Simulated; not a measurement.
## One crystal, many levels of theory: CaH2O2 (Portlandite)

What gap does each level of theory give for CaH2O2 (Portlandite), and in what time?

Calculated with an electronic-structure code; density functionals, hybrids and G0W0, plane waves, PAW.

Report form: the programs' logs are mostly left out.

In doubt: masses and optical values from hybrid runs of this build are listed as unsure (step 7), which bears on the screening that GW takes from such a start.

### Step 1. The starting structure

The structure is trigonal, space group P-3m1 (No. 164). The conventional cell has a = 3.589 Å, b = 3.589 Å, c = 4.911 Å, α = 90.00°, β = 90.00°, γ = 120.00°. Nearest to Ca lie 6 O at 2.36 Å. H has 1 O at 0.97 Å nearest. Nearest to O lie 1 H at 0.97 Å and 3 Ca at 2.36 Å. Farther neighbours and most contacts between anions are not listed.

Geometry: measured cell, ions relaxed with PBEsol. The runs that relaxed it are not among those shown. The default PAW set here is soft_2. Its files were made with PBE.

### Step 2. LDA on the 12×12×6 mesh

This step: DFT, LDA, plane waves, PAW.

File input.yaml:

```yaml
crystal:
  lattice:
    - [3.589, 0.0, 0.0]
    - [-1.7945, 3.1081651742, 0.0]
    - [0.0, 0.0, 4.911]
  atoms:
    - { symbol: Ca, position: [0.0, 0.0, 0.0] }
    - { symbol: H, position: [0.3333333333, 0.6666666667, 0.5697504016] }
    - { symbol: H, position: [0.6666666667, 0.3333333333, 0.4302495984] }
    - { symbol: O, position: [0.3333333333, 0.6666666667, 0.7682643583] }
    - { symbol: O, position: [0.6666666667, 0.3333333333, 0.2317356417] }
kpoints:
  mp_grid: { grid: [12, 12, 6] }
  band_path:
    path:
      - [0.0, 0.0, 0.0]
      - [0.5, 0.0, 0.0]
      - [0.33333333, 0.33333333, 0.0]
      - [0.0, 0.0, 0.5]
      - [0.5, 0.0, 0.5]
      - [0.33333333, 0.33333333, 0.5]
    npoints: 1
hamiltonian:
  xc: lda
scf:
  occupations: { method: fixed }
  n_extra_bands: 5
output:
  eigenvalues: true
```

Run with:

```sh
dft run input.yaml --threads 3 --pin off --max-ram 92160MiB --backend cuda --events-out ev --progress --plain --runs-dir out --devices 1 --max-vram 13GiB
```

It took 5.5 s on 1 × NVIDIA H100 80GB HBM3 (shared by 6 runs) with 3 threads of AMD EPYC 7R13 (Zen 3), shared host; peak memory 0.82 GiB.

This step gave:

- gap: 3.890 eV
- valence top at: Γ
- conduction bottom at: Γ
- least direct gap: 3.890 eV

Over mesh and listed points the gap is 3.890 eV, direct, at k = Γ.

### Step 3. PBEsol on the 12×12×6 mesh

Levels along a band path and on the mesh show where this functional puts the band edges.

This step: DFT, PBEsol, plane waves, PAW.

Changes to input.yaml since step 2:

```diff
@@ -15,13 +15,10 @@
     path:
-      - [0.0, 0.0, 0.0]
-      - [0.5, 0.0, 0.0]
-      - [0.33333333, 0.33333333, 0.0]
-      - [0.0, 0.0, 0.5]
-      - [0.5, 0.0, 0.5]
-      - [0.33333333, 0.33333333, 0.5]
-    npoints: 1
+      - [[0.0, 0.0, 0.0], [0.5, 0.0, 0.0], [0.33333333, 0.33333333, 0.0], [0.0, 0.0, 0.0], [0.0, 0.0, 0.5], [0.5, 0.0, 0.5], [0.33333333, 0.33333333, 0.5], [0.0, 0.0, 0.5]]
+      - [[0.5, 0.0, 0.5], [0.5, 0.0, 0.0]]
+      - [[0.33333333, 0.33333333, 0.5], [0.33333333, 0.33333333, 0.0]]
+    npoints: 10
 hamiltonian:
-  xc: lda
+  xc: pbesol
 scf:
-  occupations: { method: fixed }
+  occupations: { method: fermi_dirac, width: 0.02 }
   n_extra_bands: 5
@@ -29 +26,5 @@
   eigenvalues: true
+  write_density: true
+  write_potential: true
+  elf: true
+  volumetric_format: npy
```

Wall time 9.8 s (1 × NVIDIA H100 80GB HBM3 (shared by 6 runs) with 3 threads); peak memory 0.9 GiB; 13 s of CPU time.

This step gave:

| Quantity | Value |
| --- | --- |
| filled bands | 12 |
| gap | 4.027 eV |
| valence top at | Γ |
| conduction bottom at | Γ |
| least direct gap | 4.027 eV |

Over mesh and path the gap is 4.027 eV, direct, at k = Γ. PBEsol against LDA: 4.027 − 3.890 = +0.137 eV, with the same mesh, files and cutoff, and both edges at the same k points.

### Step 4. HSE06 on the 6×6×4 mesh

HSE06 mixes in a quarter of exact exchange at short range.

This step: DFT, HSE06, plane waves, PAW.

input.yaml, the sections that differ from step 3:

```yaml
kpoints:
  mp_grid: { grid: [6, 6, 4] }
  band_path:
    path:
      - [0.0, 0.0, 0.0]
      - [0.5, 0.0, 0.0]
      - [0.33333333, 0.33333333, 0.0]
      - [0.0, 0.0, 0.5]
      - [0.5, 0.0, 0.5]
      - [0.33333333, 0.33333333, 0.5]
    npoints: 1
hamiltonian:
  xc: hse06
scf:
  occupations: { method: fixed }
  n_extra_bands: 5
# crystal, output: as in step 3
```

Run time: 32 s. Hardware: 1 × NVIDIA H100 80GB HBM3 (shared by 6 runs) with 3 threads; peak memory 1.3 GiB; 25 s of CPU time.

Numbers from this step:

| Quantity | Value |
| --- | --- |
| gap | 5.922 eV |
| valence top at | Γ |
| conduction bottom at | Γ |
| least direct gap | 5.922 eV |
| exact-exchange fraction | 0.25 |

Over mesh and listed points the gap is 5.922 eV, direct, at k = Γ. HSE06 against PBEsol: 5.922 − 4.027 = +1.895 eV. The runs also differ in mesh (12×12×6 and 6×6×4), so how much of this comes from the functional alone is not known.

### Step 5. PBE0 on the 6×6×4 mesh

PBE0 mixes in a quarter of exact exchange at all distances.

This step: DFT, PBE0, plane waves, PAW.

Changes to input.yaml since step 4:

```diff
@@ -23,3 +23,3 @@
 hamiltonian:
-  xc: hse06
+  xc: pbe0
 scf:
@@ -29,5 +29 @@
   eigenvalues: true
-  write_density: true
-  write_potential: true
-  elf: true
-  volumetric_format: npy
```

Elapsed: 27 s, on 1 × NVIDIA H100 80GB HBM3 (shared by 6 runs) with 3 threads; peak memory 1.3 GiB.

This step gave:

```yaml
gap: 6.659 eV
valence_top_at: Γ
conduction_bottom_at: Γ
least_direct_gap: 6.659 eV
exact_exchange_fraction: 0.25
```

Over mesh and listed points the gap is 6.659 eV, direct, at k = Γ. PBE0 against HSE06: 6.659 − 5.922 = +0.737 eV, with the same mesh, files and cutoff, and both edges at the same k points.

### Step 6. G0W0@PBEsol, 6×6×4 mesh, 351 empty bands, screening to 200 eV

G0W0 replaces the xc potential by a self-energy built once from the orbitals of the start. Levels are corrected in the window of bands that the input names, at points of the mesh.

This step: G0W0 on PBEsol, plane waves, PAW.

Changes to input.yaml since step 5:

```diff
@@ -13,17 +13,11 @@
   mp_grid: { grid: [6, 6, 4] }
-  band_path:
-    path:
-      - [0.0, 0.0, 0.0]
-      - [0.5, 0.0, 0.0]
-      - [0.33333333, 0.33333333, 0.0]
-      - [0.0, 0.0, 0.5]
-      - [0.5, 0.0, 0.5]
-      - [0.33333333, 0.33333333, 0.5]
-    npoints: 1
 hamiltonian:
-  xc: pbe0
+  xc: pbesol
 scf:
   occupations: { method: fixed }
-  n_extra_bands: 5
-output:
-  eigenvalues: true
+gw:
+  n_empty_bands: 351
+  ecut_chi: 200.0
+  qp_bands: [v2, c2]
+  qp_kpoints: band_edges
+  screening: { model: contour_deformation }
```

Elapsed: 59 s, on 1 × NVIDIA H100 80GB HBM3 (shared by 6 runs) with 3 threads; peak memory 1.7 GiB; 94 s of CPU time.

This step gave:

* bands summed: 363
* RPA ε∞ on this mesh (eigenvalues): 2.458, 2.661, 2.661
* plane waves in the screening matrix: 329
* G0W0 gap over the corrected points: 6.698 eV
* k of the valence top: 0, 0, 0
* k of the conduction bottom: 0, 0, 0
* starting gap on the mesh: 4.027 eV
* Z at the valence top: 0.7668
* Z at the conduction bottom: 0.8497
* least direct G0W0 gap over the corrected points: 6.698 eV

Over 20 of 24 irreducible mesh points the G0W0 gap is 6.698 eV, direct, at k = Γ. The PBEsol gap of this run on the mesh is 4.027 eV. The two states that bound the G0W0 gap lie that far apart at the start, so the correction of the gap is 6.698 − 4.027 = +2.671 eV.

### Step 7. G0W0@HSE06, 6×6×4 mesh, 163 empty bands, screening to 120 eV

This step: G0W0 on HSE06, plane waves, PAW.

Changes to input.yaml since step 6:

```diff
@@ -14,3 +14,3 @@
 hamiltonian:
-  xc: pbesol
+  xc: hse06
 scf:
@@ -18,4 +18,4 @@
 gw:
-  n_empty_bands: 351
-  ecut_chi: 200.0
+  n_empty_bands: 163
+  ecut_chi: 120
   qp_bands: [v2, c2]
```

Wall time 55 s (1 × NVIDIA H100 80GB HBM3 (shared by 6 runs) with 3 threads); peak memory 1.5 GiB.

This step gave:

```
bands summed                                    : 175
RPA ε∞ on this mesh (eigenvalues)               : 2.138, 2.219, 2.219
plane waves in the screening matrix             : 183
G0W0 gap over the corrected points              : 7.459 eV
k of the valence top                            : 0, 0, 0
k of the conduction bottom                      : 0, 0, 0
starting gap on the mesh                        : 5.922 eV
Z at the valence top                            : 0.8121
Z at the conduction bottom                      : 0.8804
least direct G0W0 gap over the corrected points : 7.459 eV
```

Over 20 of 24 irreducible mesh points the G0W0 gap is 7.459 eV, direct, at k = Γ. The HSE06 gap of this run on the mesh is 5.922 eV. The two states that bound the G0W0 gap lie that far apart at the start, so the correction of the gap is 7.459 − 5.922 = +1.537 eV. G0W0@HSE06 against G0W0@PBEsol with 175 bands (a further run, in the table below): 7.459 − 6.525 = +0.934 eV, with the same mesh, files and cutoffs, and both edges at the same k points.

### Step 8. G0W0@LDA, 6×6×4 mesh, 163 empty bands, screening to 120 eV

This step: G0W0 on LDA, plane waves, PAW.

Changes to input.yaml since step 7:

```diff
@@ -14,3 +14,3 @@
 hamiltonian:
-  xc: hse06
+  xc: lda
 scf:
```

Elapsed: 34 s, on 1 × NVIDIA H100 80GB HBM3 (shared by 6 runs) with 3 threads; peak memory 1.2 GiB.

Numbers from this step:

```yaml
bands_summed: 175
rpa_eps_infinity_on_this_mesh_eigenvalues: 2.507, 2.722, 2.722
plane_waves_in_the_screening_matrix: 183
g0w0_gap_over_the_corrected_points: 6.451 eV
k_of_the_valence_top: 0, 0, 0
k_of_the_conduction_bottom: 0, 0, 0
starting_gap_on_the_mesh: 3.890 eV
z_at_the_valence_top: 0.7678
z_at_the_conduction_bottom: 0.8483
least_direct_g0w0_gap_over_the_corrected_points: 6.451 eV
```

Over 20 of 24 irreducible mesh points the G0W0 gap is 6.451 eV, direct, at k = Γ. The LDA gap of this run on the mesh is 3.890 eV. The two states that bound the G0W0 gap lie that far apart at the start, so the correction of the gap is 6.451 − 3.890 = +2.561 eV. G0W0@LDA against G0W0@HSE06 with 175 bands: 6.451 − 7.459 = −1.008 eV, with the same mesh, files and cutoffs, and both edges at the same k points. The program marks 1 of the 80 corrected levels as in doubt (energies apart), neither edge state among them.

### Step 9. The ladder

Each gap is the least one over the points named; times are wall times on shared hosts, not benchmarks. A G0W0 time includes the run's own self-consistent start. Runs with listed points see these and the mesh alone, so an edge that moves elsewhere is missed. Rows marked * are further runs, not shown as steps, whose inputs differ from the G0W0 step on the same start in the columns given; solver thresholds can differ too.

```tsv
level	mesh	files, cutoff	bands summed, screening	points	gap (eV)	valence top	conduction bottom	least direct gap (eV)	time
LDA	12×12×6	soft_2 PAW, 420 eV	-	mesh and listed points	3.890	Γ	Γ	3.890	5.5 s
PBEsol	12×12×6	soft_2 PAW, 420 eV	-	mesh and path	4.027	Γ	Γ	4.027	9.8 s
HSE06	6×6×4	soft_2 PAW, 420 eV	-	mesh and listed points	5.922	Γ	Γ	5.922	32 s
PBE0	6×6×4	soft_2 PAW, 420 eV	-	mesh and listed points	6.659	Γ	Γ	6.659	27 s
G0W0@PBEsol*	6×6×4	soft_2 PAW, 420 eV	69, 60 eV	20 of 24 irreducible mesh points	6.343	Γ	Γ	6.343	18 s
G0W0@PBEsol*	6×6×4	soft_2 PAW, 420 eV	175, 120 eV	20 of 24 irreducible mesh points	6.525	Γ	Γ	6.525	37 s
G0W0@PBEsol	6×6×4	soft_2 PAW, 420 eV	363, 200 eV	20 of 24 irreducible mesh points	6.698	Γ	Γ	6.698	59 s
G0W0@PBEsol*	6×6×2	soft_2 PAW, 420 eV	175, 120 eV	13 of 14 irreducible mesh points	6.513	Γ	Γ	6.513	16 s
G0W0@HSE06	6×6×4	soft_2 PAW, 420 eV	175, 120 eV	20 of 24 irreducible mesh points	7.459	Γ	Γ	7.459	55 s
G0W0@LDA	6×6×4	soft_2 PAW, 420 eV	175, 120 eV	20 of 24 irreducible mesh points	6.451	Γ	Γ	6.451	34 s
```

### Step 10. Results

```json
{
 "LDA, over mesh and listed points": "3.890 eV",
 "PBEsol, over mesh and path": "4.027 eV",
 "HSE06, over mesh and listed points": "5.922 eV",
 "PBE0, over mesh and listed points": "6.659 eV",
 "G0W0@PBEsol (363 bands, 6×6×4), over 20 of 24 irreducible mesh points": "6.698 eV",
 "G0W0@HSE06, over 20 of 24 irreducible mesh points": "7.459 eV",
 "G0W0@LDA, over 20 of 24 irreducible mesh points": "6.451 eV",
 "known limits": "finite bands, screening cutoff and k mesh; no spin-orbit coupling in G0W0"
}
```

The rows run from 3.890 eV (LDA) to 7.459 eV (G0W0@HSE06). They differ in mesh, bands and screening cutoff of G0W0 and the points over which the gap was sought as well as in level, so only pairs that share these are like for like. PBEsol against LDA: 4.027 − 3.890 = +0.137 eV, with the same mesh, files and cutoff, and both edges at the same k points. PBE0 against HSE06: 6.659 − 5.922 = +0.737 eV, with the same mesh, files and cutoff, and both edges at the same k points. G0W0@HSE06 against G0W0@PBEsol with 175 bands: 7.459 − 6.525 = +0.934 eV, with the same mesh, files and cutoffs, and both edges at the same k points. G0W0@LDA against G0W0@HSE06 with 175 bands: 6.451 − 7.459 = −1.008 eV, with the same mesh, files and cutoffs, and both edges at the same k points. G0W0@PBEsol (363 bands, 6×6×4) moves the gap of its own start on the mesh by 6.698 − 4.027 = +2.671 eV, between the same two levels. Both edges that PBEsol shows over mesh and path lie at k points where levels were corrected. Levels at other points were not corrected, so a lower G0W0 gap elsewhere in the zone is not ruled out. G0W0@HSE06 moves the gap of its own start on the mesh by 7.459 − 5.922 = +1.537 eV, between the same two levels. Both edges that HSE06 shows over mesh and listed points lie at k points where levels were corrected. Levels at other points were not corrected, so a lower G0W0 gap elsewhere in the zone is not ruled out. G0W0@LDA moves the gap of its own start on the mesh by 6.451 − 3.890 = +2.561 eV, between the same two levels. Both edges that LDA shows over mesh and listed points lie at k points where levels were corrected. Levels at other points were not corrected, so a lower G0W0 gap elsewhere in the zone is not ruled out. For G0W0@PBEsol: from 69 bands and 60 eV to 363 bands and 200 eV the gap moves by 6.698 − 6.343 = +0.355 eV (rung by rung 6.343, 6.525, 6.698 eV); bands and screening cutoff rise together, so their parts are not told apart. A line in one over the bands through the two highest rungs gives 6.698 + (6.698 − 6.525) × 175 / (363 − 175) = 6.859 eV, and through the pair below 6.525 + (6.525 − 6.343) × 69 / (175 − 69) = 6.643 eV. The two differ by 0.216 eV, not under the 0.030 eV asked, so the law does not hold well over these rungs and the limit is not known. The other G0W0 rows are shown at one basis each (175 bands), so their distance from the limit is not known here. With the 6×6×2 mesh in place of the 6×6×4 mesh and all else as in the G0W0@PBEsol row with 175 bands, the gap differs by 6.513 − 6.525 = −0.012 eV, and that of the start by 4.028 − 4.027 = +0.001 eV. For G0W0@LDA: the program marks 1 of the 80 corrected levels as in doubt (energies apart), neither edge state among them. The G0W0 runs are scalar-relativistic. G0W0@PBEsol runs of this series with other atomic data on the same mesh, not shown as steps, give 6.535 eV (hard PAW, 930 eV, 175 bands, screening to 120 eV; the table's row with the same empty bands and screening cutoff has 6.525 eV); where bands and cutoffs differ too, the part of the files is not isolated.

[Paths, hosts, dates, memory and timing lines, banners, echoed tables and standing remarks are left out of the program output.]

[Logs are printed without paths, hosts, clocks, repeated set-up lines and the standing remarks that a program may print on its own settings, such as how far it seeks lower states.]

[Runs of the session that timed out or met a known fault of the program may be left out.]

[Cells called generated may have been cut or substituted from an entry of the Crystallography Open Database or the Materials Project.]

[Hosts, paths, dates, database ids (printed as entryN), source tags and the programs' standing remarks are cut or masked in the printed files.]

[Where an RPA ε∞ is given, it is that of the G0W0 mesh and is not shown converged in it. Names of k-points follow the symmetry that the program found, which can be lower than the space group named. Band edges on a path are those of the sampled points; other points can move an edge, and change direct to indirect where valleys lie close.]

[Hybrid gaps are those of their k-mesh and are not shown converged in it.]
